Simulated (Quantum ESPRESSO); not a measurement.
# GaN (F-43m): converging a phonon run, part 3 of 4

Wanted: convergence of the phonon frequencies of GaN (F-43m).

Quantum ESPRESSO 7.5; DFT LDA, scalar-relativistic, plane waves, PseudoDojo norm-conserving pseudopotentials.

So far. Step 6 (Zone-centre analysis): The rule moves no optical mode by more than 0.1 cm⁻¹. Step 7 (The LO-TO splitting (1 0 0)): The field moves one mode, from 554 to 734 cm⁻¹; the others stay. The relaxed cell has a = 4.453 Å (conventional setting).

## (11) Linear response at Γ, k mesh 6×6×6

It starts from a fresh copy of the ground state of step 10.

ph.in

```
phonons
 &inputph
    prefix='x',
    outdir='./tmp',
    fildyn='s.dyn',
    tr2_ph=1.0d-18,
    epsil=.true.,
 /
0.000000000000 0.000000000000 0.000000000000
```

The run is started by

```bash
> OMP_NUM_THREADS=1 mpirun -n 4 ph.x -nk 4 -in ph.in > ph.out
```

The log of the run:

```text
[banners, grids, parts of the stress and lines that vanish by symmetry left out]
[banner, memory and clock lines left out]
Program PHONON v.7.5

[...]
Exchange-correlation= PW
                           (   1   4   0   0   0   0   0)
[...]
kinetic-energy cut-off    =      92.0000  Ry
     charge density cut-off    =     368.0000  Ry
     convergence threshold     =      1.0E-18
[...]
Exchange-correlation= PW
                           (   1   4   0   0   0   0   0)
[...]
q = (   0.0000000   0.0000000   0.0000000 )
     25 Sym.Ops. (with q -> -q+G )
     G cutoff =  660.0200  (  17933 G-vectors)     FFT grid: ( 40, 40, 40)
     number of k points=    16
[...]
Mode symmetry, T_d (-43m)  point group:
[...]
Dielectric constant
[...]
End of electric fields calculation
          Dielectric constant in cartesian axis
          (       6.304711608      -0.000000000       0.000000000 )
[...]
Ey  (        0.00000        2.64176        0.00000 )
      Ez  (       -0.00000        0.00000        2.64176 )
           atom    2  N     Mean Z*:       -2.72141
      Ex  (       -2.72141       -0.00000       -0.00000 )
      Ey  (       -0.00000       -2.72141        0.00000 )
      Ez  (       -0.00000        0.00000       -2.72141 )
          Effective charges Sum: Mean:       -0.07965
[...]
Effective charges (d Force / dE) in cartesian axis with asr applied:
           atom    1  Ga    Mean Z*:        2.68158
[...]
atom    2  N     Mean Z*:       -2.68158
[...]
q = (    0.000000000   0.000000000   0.000000000 )
[...]
freq (    1) =       0.077722 [THz] =       2.592516 [cm-1]
     freq (    2) =       0.077722 [THz] =       2.592516 [cm-1]
     freq (    3) =       0.077722 [THz] =       2.592516 [cm-1]
     freq (    4) =      16.607211 [THz] =     553.956929 [cm-1]
     freq (    5) =      16.607211 [THz] =     553.956929 [cm-1]
     freq (    6) =      16.607211 [THz] =     553.956929 [cm-1]
[...]
Mode symmetry, T_d (-43m)  point group:
     freq (   1-   3) =          2.6  [cm-1]   --> T_2  G_15 P_4   I+R
     freq (   4-   6) =        554.0  [cm-1]   --> T_2  G_15 P_4   I+R
```

Run time: 57 s. Hardware: 4 MPI ranks of Arm Neoverse V1, shared host.

## (12) Self-consistent run for the response, k mesh 8×8×8

scf.in

```
 &control
    calculation='scf',
    prefix='x',
    outdir='./tmp',
    pseudo_dir='./pseudo',
    tprnfor=.true.,
    tstress=.true.,
 /
 &system
    ibrav=2,
    celldm(1)=8.41462023,
    nat=2,
    ntyp=2,
    ecutwfc=92.0,
    occupations='fixed',
    nbnd=11,
 /
 &electrons
    conv_thr=1.0d-12,
    mixing_beta=0.7,
    electron_maxstep=100,
 /
ATOMIC_SPECIES
 Ga     69.7230  Ga.upf
 N      14.0070  N.upf
ATOMIC_POSITIONS crystal
 Ga     0.000000000   0.000000000   0.000000000
 N      0.750000000   0.750000000   0.750000000
K_POINTS automatic
 8 8 8 0 0 0
```

The run is started by

```bash
> OMP_NUM_THREADS=1 mpirun -n 4 pw.x -nk 4 -in scf.in > scf.out
```

The log of the run:

```text
[banners, grids, parts of the stress and lines that vanish by symmetry left out]
[banner, memory and clock lines left out]
Program PWSCF v.7.5

[...]
kinetic-energy cutoff     =      92.0000  Ry
     charge density cutoff     =     368.0000  Ry
     scf convergence threshold =      1.0E-12
[...]
Exchange-correlation= SLA  PW   NOGX NOGC
                           (   1   4   0   0   0   0   0)
[...]
24 Sym. Ops. (no inversion) found
[...]
number of k points=    29
[...]
End of self-consistent calculation
[...]
highest occupied, lowest unoccupied level (ev):    10.8177   12.8277
!    total energy              =    -173.54945077 Ry
[...]
convergence has been achieved in  14 iterations
[...]
atom    1 type  1   force =     0.00000000    0.00000000   -0.00000000
     atom    2 type  2   force =     0.00000000    0.00000000    0.00000000
     Total force =     0.000000     Total SCF correction =     0.000000
[...]
total   stress  (Ry/bohr**3)                   (kbar)     P=        0.22
[...]
XML data file, charge density, pseudopotentials, collected wavefunctions
```

Run time: 5.9 s. Hardware: 4 MPI ranks; 23 s of CPU time.

## (13) Linear response at Γ, k mesh 8×8×8

It starts from a fresh copy of the ground state of step 12.

ph.in is that of step 11.

The run is started by

```bash
> OMP_NUM_THREADS=1 mpirun -n 4 ph.x -nk 4 -in ph.in > ph.out
```

The log of the run:

```text
[banners, grids, parts of the stress and lines that vanish by symmetry left out]
[banner, memory and clock lines left out]
Program PHONON v.7.5

[...]
Exchange-correlation= PW
                           (   1   4   0   0   0   0   0)
[...]
kinetic-energy cut-off    =      92.0000  Ry
     charge density cut-off    =     368.0000  Ry
     convergence threshold     =      1.0E-18
[...]
Exchange-correlation= PW
                           (   1   4   0   0   0   0   0)
[...]
q = (   0.0000000   0.0000000   0.0000000 )
     25 Sym.Ops. (with q -> -q+G )
     G cutoff =  660.0200  (  17933 G-vectors)     FFT grid: ( 40, 40, 40)
     number of k points=    29
[...]
Mode symmetry, T_d (-43m)  point group:
[...]
Dielectric constant
[...]
End of electric fields calculation
          Dielectric constant in cartesian axis
          (       5.893331488      -0.000000000       0.000000000 )
[...]
Ey  (       -0.00000        2.64472        0.00000 )
      Ez  (       -0.00000        0.00000        2.64472 )
           atom    2  N     Mean Z*:       -2.65864
      Ex  (       -2.65864       -0.00000        0.00000 )
      Ey  (       -0.00000       -2.65864        0.00000 )
      Ez  (        0.00000        0.00000       -2.65864 )
          Effective charges Sum: Mean:       -0.01392
[...]
Effective charges (d Force / dE) in cartesian axis with asr applied:
           atom    1  Ga    Mean Z*:        2.65168
[...]
atom    2  N     Mean Z*:       -2.65168
[...]
q = (    0.000000000   0.000000000   0.000000000 )
[...]
freq (    1) =       0.087979 [THz] =       2.934658 [cm-1]
     freq (    2) =       0.087979 [THz] =       2.934658 [cm-1]
     freq (    3) =       0.087979 [THz] =       2.934658 [cm-1]
     freq (    4) =      16.606552 [THz] =     553.934964 [cm-1]
     freq (    5) =      16.606552 [THz] =     553.934964 [cm-1]
     freq (    6) =      16.606552 [THz] =     553.934964 [cm-1]
[...]
Mode symmetry, T_d (-43m)  point group:
     freq (   1-   3) =          2.9  [cm-1]   --> T_2  G_15 P_4   I+R
     freq (   4-   6) =        553.9  [cm-1]   --> T_2  G_15 P_4   I+R
```

It took 1.8 min on 4 MPI ranks; 7.4 min of CPU time.

## (14) Self-consistent run for the response, k mesh 10×10×10

scf.in, as its differences from that of step 12:

```diff
@@ -29,2 +29,2 @@
 K_POINTS automatic
- 8 8 8 0 0 0
+ 10 10 10 0 0 0
```

The run is started by

```bash
> OMP_NUM_THREADS=1 mpirun -n 4 pw.x -nk 4 -in scf.in > scf.out
```

The log of the run:

```text
[banners, grids, parts of the stress and lines that vanish by symmetry left out]
[banner, memory and clock lines left out]
Program PWSCF v.7.5

[...]
kinetic-energy cutoff     =      92.0000  Ry
     charge density cutoff     =     368.0000  Ry
     scf convergence threshold =      1.0E-12
[...]
Exchange-correlation= SLA  PW   NOGX NOGC
                           (   1   4   0   0   0   0   0)
[...]
24 Sym. Ops. (no inversion) found
[...]
number of k points=    47
[...]
End of self-consistent calculation
[...]
highest occupied, lowest unoccupied level (ev):    10.8172   12.8274
!    total energy              =    -173.54947929 Ry
[...]
convergence has been achieved in  14 iterations
[...]
atom    1 type  1   force =     0.00000000    0.00000000    0.00000000
     atom    2 type  2   force =     0.00000000    0.00000000    0.00000000
     Total force =     0.000000     Total SCF correction =     0.000000
[...]
total   stress  (Ry/bohr**3)                   (kbar)     P=        0.29
[...]
XML data file, charge density, pseudopotentials, collected wavefunctions
```

The job ended after 8.2 s (4 MPI ranks).

## (15) Zone-centre response, k mesh 10×10×10

It starts from a fresh copy of the ground state of step 14.

ph.in is that of step 13.

The run is started by

```bash
> OMP_NUM_THREADS=1 mpirun -n 4 ph.x -nk 4 -in ph.in > ph.out
```

The log of the run:

```text
[banners, grids, parts of the stress and lines that vanish by symmetry left out]
[banner, memory and clock lines left out]
Program PHONON v.7.5

[...]
Exchange-correlation= PW
                           (   1   4   0   0   0   0   0)
[...]
kinetic-energy cut-off    =      92.0000  Ry
     charge density cut-off    =     368.0000  Ry
     convergence threshold     =      1.0E-18
[...]
Exchange-correlation= PW
                           (   1   4   0   0   0   0   0)
[...]
q = (   0.0000000   0.0000000   0.0000000 )
     25 Sym.Ops. (with q -> -q+G )
     G cutoff =  660.0200  (  17933 G-vectors)     FFT grid: ( 40, 40, 40)
     number of k points=    47
[...]
Mode symmetry, T_d (-43m)  point group:
[...]
Dielectric constant
[...]
End of electric fields calculation
          Dielectric constant in cartesian axis
          (       5.792238552       0.000000000       0.000000000 )
[...]
Ey  (       -0.00000        2.64518        0.00000 )
      Ez  (        0.00000        0.00000        2.64518 )
           atom    2  N     Mean Z*:       -2.64792
      Ex  (       -2.64792        0.00000       -0.00000 )
      Ey  (        0.00000       -2.64792       -0.00000 )
      Ez  (       -0.00000       -0.00000       -2.64792 )
          Effective charges Sum: Mean:       -0.00274
[...]
Effective charges (d Force / dE) in cartesian axis with asr applied:
           atom    1  Ga    Mean Z*:        2.64655
[...]
atom    2  N     Mean Z*:       -2.64655
[...]
q = (    0.000000000   0.000000000   0.000000000 )
[...]
freq (    1) =       0.070605 [THz] =       2.355146 [cm-1]
     freq (    2) =       0.070605 [THz] =       2.355146 [cm-1]
     freq (    3) =       0.070605 [THz] =       2.355146 [cm-1]
     freq (    4) =      16.606284 [THz] =     553.926018 [cm-1]
     freq (    5) =      16.606284 [THz] =     553.926018 [cm-1]
     freq (    6) =      16.606284 [THz] =     553.926018 [cm-1]
[...]
Mode symmetry, T_d (-43m)  point group:
     freq (   1-   3) =          2.4  [cm-1]   --> T_2  G_15 P_4   I+R
     freq (   4-   6) =        553.9  [cm-1]   --> T_2  G_15 P_4   I+R
```

Wall time 2.7 min (4 MPI ranks).

## (16) Zone-centre response, k mesh 12×12×12

It starts from a fresh copy of the ground state of step 4.

ph.in is that of step 15.

The log of the run:

```text
[banners, grids, parts of the stress and lines that vanish by symmetry left out]
[banner, memory and clock lines left out]
Program PHONON v.7.5

[...]
Exchange-correlation= PW
                           (   1   4   0   0   0   0   0)
[...]
kinetic-energy cut-off    =      92.0000  Ry
     charge density cut-off    =     368.0000  Ry
     convergence threshold     =      1.0E-18
[...]
Exchange-correlation= PW
                           (   1   4   0   0   0   0   0)
[...]
q = (   0.0000000   0.0000000   0.0000000 )
     25 Sym.Ops. (with q -> -q+G )
     G cutoff =  660.0200  (  17933 G-vectors)     FFT grid: ( 40, 40, 40)
     number of k points=    72
[...]
Mode symmetry, T_d (-43m)  point group:
[...]
Dielectric constant
[...]
End of electric fields calculation
          Dielectric constant in cartesian axis
          (       5.764066930       0.000000000       0.000000000 )
[...]
Ey  (        0.00000        2.64527        0.00000 )
      Ez  (       -0.00000        0.00000        2.64527 )
           atom    2  N     Mean Z*:       -2.64579
      Ex  (       -2.64579       -0.00000       -0.00000 )
      Ey  (       -0.00000       -2.64579        0.00000 )
      Ez  (       -0.00000        0.00000       -2.64579 )
          Effective charges Sum: Mean:       -0.00052
[...]
Effective charges (d Force / dE) in cartesian axis with asr applied:
           atom    1  Ga    Mean Z*:        2.64553
[...]
atom    2  N     Mean Z*:       -2.64553
[...]
q = (    0.000000000   0.000000000   0.000000000 )
[...]
freq (    1) =       0.042049 [THz] =       1.402592 [cm-1]
     freq (    2) =       0.042049 [THz] =       1.402592 [cm-1]
     freq (    3) =       0.042049 [THz] =       1.402592 [cm-1]
     freq (    4) =      16.606316 [THz] =     553.927065 [cm-1]
     freq (    5) =      16.606316 [THz] =     553.927065 [cm-1]
     freq (    6) =      16.606316 [THz] =     553.927065 [cm-1]
[...]
Mode symmetry, T_d (-43m)  point group:
     freq (   1-   3) =          1.4  [cm-1]   --> T_2  G_15 P_4   I+R
     freq (   4-   6) =        553.9  [cm-1]   --> T_2  G_15 P_4   I+R
```

The job ended after 4.2 min (4 MPI ranks; 17 min of CPU time).

The highest optical mode without the LO-TO term lies at 553.9 cm⁻¹, +0.0 from the run before.

## (17) Ground state, k mesh 14×14×14

scf.in, as its differences from that of step 14:

```diff
@@ -29,2 +29,2 @@
 K_POINTS automatic
- 10 10 10 0 0 0
+ 14 14 14 0 0 0
```

The run is started by

```bash
> OMP_NUM_THREADS=1 mpirun -n 4 pw.x -nk 4 -in scf.in > scf.out
```

The log of the run:

```text
[banners, grids, parts of the stress and lines that vanish by symmetry left out]
[banner, memory and clock lines left out]
Program PWSCF v.7.5

[...]
kinetic-energy cutoff     =      92.0000  Ry
     charge density cutoff     =     368.0000  Ry
     scf convergence threshold =      1.0E-12
[...]
Exchange-correlation= SLA  PW   NOGX NOGC
                           (   1   4   0   0   0   0   0)
[...]
24 Sym. Ops. (no inversion) found
[...]
number of k points=   104
[...]
End of self-consistent calculation
[...]
highest occupied, lowest unoccupied level (ev):    10.8171   12.8274
!    total energy              =    -173.54948377 Ry
[...]
convergence has been achieved in  15 iterations
[...]
atom    1 type  1   force =     0.00000000    0.00000000    0.00000000
     atom    2 type  2   force =     0.00000000    0.00000000    0.00000000
     Total force =     0.000000     Total SCF correction =     0.000000
[...]
total   stress  (Ry/bohr**3)                   (kbar)     P=        0.32
[...]
XML data file, charge density, pseudopotentials, collected wavefunctions
```

Elapsed: 18 s, on 4 MPI ranks.

## (18) Zone-centre response, k mesh 14×14×14

It starts from a fresh copy of the ground state of step 17.

ph.in is that of step 16.

The run is started by

```bash
> OMP_NUM_THREADS=1 mpirun -n 4 ph.x -nk 4 -in ph.in > ph.out
```

The log of the run:

```text
[banners, grids, parts of the stress and lines that vanish by symmetry left out]
[banner, memory and clock lines left out]
Program PHONON v.7.5

[...]
Exchange-correlation= PW
                           (   1   4   0   0   0   0   0)
[...]
kinetic-energy cut-off    =      92.0000  Ry
     charge density cut-off    =     368.0000  Ry
     convergence threshold     =      1.0E-18
[...]
Exchange-correlation= PW
                           (   1   4   0   0   0   0   0)
[...]
q = (   0.0000000   0.0000000   0.0000000 )
     25 Sym.Ops. (with q -> -q+G )
     G cutoff =  660.0200  (  17933 G-vectors)     FFT grid: ( 40, 40, 40)
     number of k points=   104
[...]
Mode symmetry, T_d (-43m)  point group:
[...]
Dielectric constant
[...]
End of electric fields calculation
          Dielectric constant in cartesian axis
          (       5.755814932      -0.000000000       0.000000000 )
[...]
Ey  (        0.00000        2.64529        0.00000 )
      Ez  (        0.00000        0.00000        2.64529 )
           atom    2  N     Mean Z*:       -2.64533
      Ex  (       -2.64533        0.00000        0.00000 )
      Ey  (        0.00000       -2.64533       -0.00000 )
      Ez  (        0.00000       -0.00000       -2.64533 )
          Effective charges Sum: Mean:       -0.00003
[...]
Effective charges (d Force / dE) in cartesian axis with asr applied:
           atom    1  Ga    Mean Z*:        2.64531
[...]
atom    2  N     Mean Z*:       -2.64531
[...]
q = (    0.000000000   0.000000000   0.000000000 )
[...]
freq (    1) =       0.065820 [THz] =       2.195506 [cm-1]
     freq (    2) =       0.065820 [THz] =       2.195506 [cm-1]
     freq (    3) =       0.065820 [THz] =       2.195506 [cm-1]
     freq (    4) =      16.606112 [THz] =     553.920274 [cm-1]
     freq (    5) =      16.606112 [THz] =     553.920274 [cm-1]
     freq (    6) =      16.606112 [THz] =     553.920274 [cm-1]
[...]
Mode symmetry, T_d (-43m)  point group:
     freq (   1-   3) =          2.2  [cm-1]   --> T_2  G_15 P_4   I+R
     freq (   4-   6) =        553.9  [cm-1]   --> T_2  G_15 P_4   I+R
```

Run time: 6.1 min. Hardware: 4 MPI ranks.

The highest optical mode without the LO-TO term lies at 553.9 cm⁻¹, -0.0 from the run before.

(Continued in part 4 of 4.)

[Host names and launcher messages were left out of these logs when they were recorded.]

[Logs are printed without paths, hosts, clocks, repeated set-up lines and the standing remarks that a program may print on its own settings, such as how far it seeks lower states.]

[Hosts, paths, dates, database ids (printed as entryN), source tags and the programs' standing remarks are cut or masked in the printed files.]
